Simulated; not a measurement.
# KBr (Fm-3m): H_Br, q = +1, part 2 of 2

Aim: the structure, spin and electronic states of H_Br in KBr (Fm-3m) with charge +1. The model is a cell of 54 host atoms with 1 Br taken out and 1 H put in.

Plane-wave PAW DFT, PBEsol; relaxation and single points of a defect supercell at fixed charge in a uniform background.

So far: Set-up; Relaxation, PBEsol.

## 3. Single point on the relaxed structure

Level of this step: plane-wave PAW DFT, PBEsol; single point of a charged defect supercell on the structure relaxed with PBEsol; PAW set soft_1.

Defect states can disperse in a cell of this size, so the energy is taken again at a 2×2×2 shifted mesh, on the relaxed structure. This run also reports how far each state near the gap is spread, and the spin density at the nuclei.

The sampling is now a 2×2×2 shifted mesh.

Input file qp1_M1.point/input.yaml:

```yaml
crystal:
  checkpoint: "../qp1_M1.relax.run"
  host: checkpoint
total_charge: 1
basis:
  ecutwfc: 420
  xc_grid: 2
hamiltonian:
  xc: pbesol
  pseudopotentials: { kind: paw, paw: { folder: soft_1 }, xc_functional: pbe }
kpoints:
  mp_grid: { grid: [2, 2, 2], shift: [0.5, 0.5, 0.5] }
magnetization:
  spin_polarized: true
  initial_magnetization: 1
  spin_locking: { lock_magnetization: hard }
scf:
  occupations: { method: fermi_dirac, width: 0.01 }
  max_iter: 80
output:
  forces: true
  eigenvalues: true
  charged_corrections:
    epsilon: 2.62
    static_epsilon: 5.31
    defect_position: [0.5, 0.5, 0.5]
  eigenstates: { localisation: true }
  populations: true
  efg: {}
checkpoint:
  read: "../qp1_M1.relax.run"
  write: "../qp1_M1.point.run"
  compress: false
  write_wavefunctions: false
  write_every: 100000
```

Started as:

```
dft run input.yaml --threads 8 --pin off --max-ram 15073MiB --backend cpu --events-out ev --progress --plain --runs-dir out
```

Numbers of over 12 decimals in the logs are rounded to 6 here.

What it wrote:

```text
[...]
crystal.checkpoint: the structure is that of <dir>, a `relax` run, at its step 5: its result, under pbesol at a charge of 1 e; 54 atoms read, 0 with a starting moment; crystal.structure_sha256 for this input is
[...]
Crystal: 54 atoms, lattice volume = 1896.768 Å³
Basis set: ecut = 420 eV, 37117 PW (Γ), exchange–correlation on 192×192×192 points (8 copies of the dense FFT grid, shifted against one another)
Bands: 267, of which v1, the nominal top of the filled ones, is band 213 counted from 1 (212 counted from 0)
Symmetry: 1 space group operations
[...]
k-points: 4 of 8 (time reversal used)
[...]
Starting moments: Σ|m| = 1 μB on 54 of 54 sites; this step starts from the density that it was given
[...]
SCF iter   6: F=-112189.878139 eV  HF=-112189.878139 eV  |F-HF|=4.18e-9  |Δ(HF+E_count)|=   9.42e-8  Δρ=1.61e-7 (↑1.61e-7 ↓1.33e-7)  dr2=3.04e-9  dr2_m=1.21e-10  M=1.000 μB ∫|m|=1.025 μB  ethr=4.89e-12  ⟨swp⟩=2.4  Hψ=6098  notcnv=0
SCF 1 converged in 6 iterations: F = -112189.878139 eV  dr2 = 3.04e-9
[...]
SCF converged after 6 iterations
Stability checked in part: among states of this total moment the steps that led to this state did not find it unstable. No probe was made; neither looks for a lower state of another moment (fixed_total_moment; see scf.lower_state_search)
an eigenvalue changed by more than its tolerance at an iteration that met the thresholds in force, so the SCF went on 1 time: the last check found none over its tolerance
Magnetization: 1.0000 μB (213.0000 up, 212.0000 down)
Absolute magnetization: 1.0244 μB (∫|ρ↑−ρ↓|, with the PAW one-centre terms)
[...]
Per-site moments (μB) at R_I (Å): [(3.0508268085822008e-5, 1.320855), (3.0458472883652153e-5, 1.348451), (3.518853102232101e-5, 1.348451), [... 51 left out ...]
Free energy (F): -112189.878139 eV
[...]
Internal energy: -112189.878139 eV  (E = F + TS)
E sigma→0 (E₀):  -112189.878139 eV
Fermi energy:    2.277333 (↑ 3.329878, ↓ 2.273972) eV
[...]
--- Forces (eV/Å), atoms counted from 1 ---
  atom   1  K      0.00178651     0.00242971     0.00211571
  atom   2  Br     0.00074223    -0.00063395     0.00096598
  [... 25 atoms left out ...]
  atom  28  H      0.00017390    -0.00006709     0.00008308
  atom  29  K     -0.00074404     0.00045546     0.00832084
  [... 3 atoms left out ...]
  atom  33  K      0.00145483     0.01096462     0.00121110
  [... 1 atom left out ...]
  atom  35  K     -0.01567589    -0.00129771     0.00177101
  [... 4 atoms left out ...]
  atom  40  Br    -0.00030423     0.00042883     0.00149314
  [... 3 atoms left out ...]
  atom  44  Br    -0.00205116     0.00137331     0.00122792
  atom  45  K      0.00995356     0.00023344    -0.00065938
  atom  46  Br     0.00143543     0.00213487     0.00116481
  atom  47  K     -0.00246980    -0.01514202    -0.00099974
  [... 3 atoms left out ...]
  atom  51  K     -0.00016762    -0.00090207    -0.01745710
  [... 3 atoms left out ...]
  max |Σ_I F_I| component: 7.60e-7 eV/Å
--- PAW observables at the nuclei: V_zz in 10²¹ V/m², potentials from the cell's mean, atoms counted from 1 ---
  [... 54 lines on atoms farther from the defect left out ...]
  atom  28  H  V_zz =    +0.000303   η = 0.6230   by run symmetry: allowed
            electrostatic potential = -33.327843 V   contact ρ = 2.109453 e/Å³   contact ρ_s (e/Å³): all electrons +2.094545, valence +2.098981
  atom  29  K  V_zz =    +1.336305   η = 0.0011   by run symmetry: allowed
[...]
atom  33  K  V_zz =    +1.336226   η = 0.0021   by run symmetry: allowed
[...]
atom  35  K  V_zz =    +1.323491   η = 0.0030   by run symmetry: allowed
[...]
atom  40  Br V_zz =    +1.189470   η = 0.9645   by run symmetry: allowed
[...]
atom  44  Br V_zz =    +1.184925   η = 0.9692   by run symmetry: allowed
[...]
atom  45  K  V_zz =    +1.331242   η = 0.0027   by run symmetry: allowed
[...]
atom  46  Br V_zz =    +1.184477   η = 0.9701   by run symmetry: allowed
[...]
atom  47  K  V_zz =    +1.317252   η = 0.0016   by run symmetry: allowed
[...]
atom  51  K  V_zz =    +1.314872   η = 0.0016   by run symmetry: allowed
[...]
--- Charged-cell corrections in eV (Makov–Payne, q = +1.000 e, ε = 2.620 of the electrons, 5.310 with the ions) ---
[...]
E_corr1          = +0.641193  (monopole, q²α_M/2εL)
  F Makov-Payne    = n/a  (the rows are of the electrons' constant alone; dft place-levels tells what screens the charge)
[...]
--- Band table (eV; the first three rows and the last of 8) ---
[...]
[... further k-points left out ...]
--- Löwdin populations: 54 sites ---
  site symbol       q [e]    m [muB]
     0      K      8.2818     0.0000
     1     Br      7.6585     0.0000
  [... 25 atoms left out ...]
    27      H      0.9627     0.9482
    28      K      8.2685     0.0038
  [... 3 atoms left out ...]
    32      K      8.2685     0.0037
  [... 1 atom left out ...]
    34      K      8.2689     0.0039
  [... 4 atoms left out ...]
    39     Br      7.6587     0.0023
  [... 3 atoms left out ...]
    43     Br      7.6587     0.0023
    44      K      8.2694     0.0041
    45     Br      7.6587     0.0024
    46      K      8.2698     0.0043
  [... 3 atoms left out ...]
    50      K      8.2698     0.0042
  [... 3 atoms left out ...]
  spilling = 0.003450 (of n_electrons = 425.000000)
```

It took 6 min on 8 threads of Arm Neoverse N1, shared host; peak memory 11 GiB; 42 min of CPU time.

Under PBEsol at a 2×2×2 shifted mesh the largest force component on this structure is 0.02 eV/Å.

States next to the filling edge at the first k-point, on the run's own zero (eigenstates.tsv). The participation number counts the atoms that a state is spread over, of 54; bands count from 0.

| spin | band | energy (eV) | occupation | participation | largest share on | share |
| --- | --- | --- | --- | --- | --- | --- |
| down | 206 | 0.883 | 1.00 | 15.9 | Br52 | 0.09 |
| down | 207 | 0.906 | 1.00 | 17.7 | Br8 | 0.12 |
| down | 208 | 0.907 | 1.00 | 17.4 | Br4 | 0.10 |
| down | 209 | 0.961 | 1.00 | 23.7 | Br54 | 0.08 |
| down | 210 | 1.044 | 1.00 | 24.9 | Br48 | 0.07 |
| down | 211 | 1.044 | 1.00 | 24.9 | Br52 | 0.07 |
| down | 212 | 3.501 | 0.00 | 1.6 | H28 | 0.79 |
| down | 213 | 5.708 | 0.00 | 52.4 | H28 | 0.03 |
| down | 214 | 6.630 | 0.00 | 45.3 | H28 | 0.06 |
| down | 215 | 6.877 | 0.00 | 21.5 | H28 | 0.14 |
| down | 216 | 6.879 | 0.00 | 21.5 | H28 | 0.14 |
| up | 207 | 0.883 | 1.00 | 15.9 | Br52 | 0.09 |
| up | 208 | 0.906 | 1.00 | 17.6 | Br8 | 0.12 |
| up | 209 | 0.907 | 1.00 | 17.3 | Br4 | 0.10 |
| up | 210 | 0.963 | 1.00 | 23.8 | Br54 | 0.08 |
| up | 211 | 1.044 | 1.00 | 24.9 | Br48 | 0.07 |
| up | 212 | 1.044 | 1.00 | 24.8 | Br52 | 0.07 |
| up | 213 | 5.609 | 0.00 | 53.2 | H28 | 0.03 |
| up | 214 | 6.520 | 0.00 | 24.6 | H28 | 0.15 |
| up | 215 | 6.687 | 0.00 | 10.7 | H28 | 0.26 |
| up | 216 | 6.689 | 0.00 | 10.7 | H28 | 0.26 |
| up | 217 | 6.963 | 0.00 | 33.8 | H28 | 0.12 |

Under PBEsol at the first k-point of a 2×2×2 shifted mesh, the highest filled state is spin down, spread over 25 of 54 atoms, and the lowest empty one, 2.46 eV above it, is spin down, spread over 2 of 54 atoms.

Valence electrons by atom (Löwdin), nearest atoms first, with the excess over far atoms of the same element, which can also hold differences between inequivalent host sites (the log counts sites from 0):

| atom | distance from the centre (Å) | electrons | excess |
| --- | --- | --- | --- |
| H28 | 0.07 | 0.963 | - |
| K45 | 3.51 | 8.269 | -0.008 |
| K47 | 3.52 | 8.270 | -0.008 |
| K29 | 3.52 | 8.269 | -0.009 |
| K51 | 3.52 | 8.270 | -0.008 |
| K33 | 3.52 | 8.269 | -0.009 |
| K35 | 3.52 | 8.269 | -0.008 |
| Br46 | 4.55 | 7.659 | 0.001 |

The largest moments in the atoms' spheres: H28 0.91, Br46 0.00, Br40 0.00, Br44 0.00, Br30 0.00, Br34 0.00 μB.

Isotropic hyperfine couplings from the contact spin densities (Fermi contact term with core polarisation, no dipolar part), the largest:

```
atom  isotope  distance from the centre (Å)  contact spin density (e/Å³)  A (MHz)
 H28       1H                          0.07                         2.09   1387.4
 K51      39K                          3.52                     -0.00824     -0.3
 K47      39K                          3.52                     -0.00821     -0.3
 K45      39K                          3.51                     -0.00815     -0.3
 K35      39K                          3.52                     -0.00812     -0.3
 K29      39K                          3.52                     -0.00797     -0.2
 K33      39K                          3.52                     -0.00799     -0.2
Br46     79Br                          4.55                      0.00117      0.2
Br40     79Br                          4.55                       9.8e-4      0.2
Br44     79Br                          4.55                       9.8e-4      0.2
```

From the caveats of place-levels on the PBEsol run of this state at a 2×2×2 shifted mesh, each cut to its opening words:

- charge +1 (1 μB): its alignment with the host at atomic sites is doubtful: the cell is too small to show whether the defect's potential has decayed: take a larger one

## 4. What came out

| Item | Value |
| --- | --- |
| charge | +1 |
| total moment | 1.00 μB, locked in the input |
| energy gained in the first finished relaxation of this state as set up | 0.53 eV, from the randomly displaced start |
| largest displacement from the ideal sites | 0.25 Å |
| neighbours of H28 | K 3.47, K 3.47, K 3.50, K 3.54, K 3.57, K 3.57 Å |
| correction by place-levels, image charge and alignment (PBEsol) | 0.19 eV |
| move of H28 off its site | 0.08 Å |
| highest filled state at the first k-point | spin down, spread over 25 of 54 atoms |
| lowest empty state at the first k-point | 2.46 eV above it, spin down, spread over 2 of 54 atoms |
| largest moment in an atom's sphere | 0.91 μB on H28 |
| largest contact hyperfine coupling | 1387 MHz (1H, H28) |

What this shows: At charge +1 the cell relaxes by 0.53 eV from its start (a figure that depends in part on that start) in its first finished relaxation; after the last one (PBEsol) atoms stand up to 0.25 Å from the ideal sites; at the first k-point the highest filled state is spread over 25 of 54 atoms and the lowest empty one lies 2.46 eV above it. place-levels (PBEsol) holds charge +1 at 1 μB, and puts (+1/0) at 0.77 eV above the valence top, with a gap of 4.34 eV. The energy fell by 0.527 eV from the randomly displaced start; against the sites as typed, K51 ends farthest off, by 0.25 Å, once the mean shift is taken out. Against a neutral run at the same places, place-levels reads the difference in charge as narrow (0.00 Å where it is widest against the cell, wide from 1.96 Å); the carrier so read can be that of either run. What this leaves open: PBEsol makes the gap too small and tends to spread out bound carriers.

[Logs are printed without paths, hosts, clocks, repeated set-up lines and the standing remarks that a program may print on its own settings, such as how far it seeks lower states.]

[Hosts, paths, dates, database ids (printed as entryN), source tags and the programs' standing remarks are cut or masked in the printed files.]

[A defect's name tells the site on which it was built; relaxed atoms can leave that site.]

[For some hosts the program warned that the k-mesh of the response run may be too coarse for force constants and the static dielectric constant; such warnings are not shown here.]
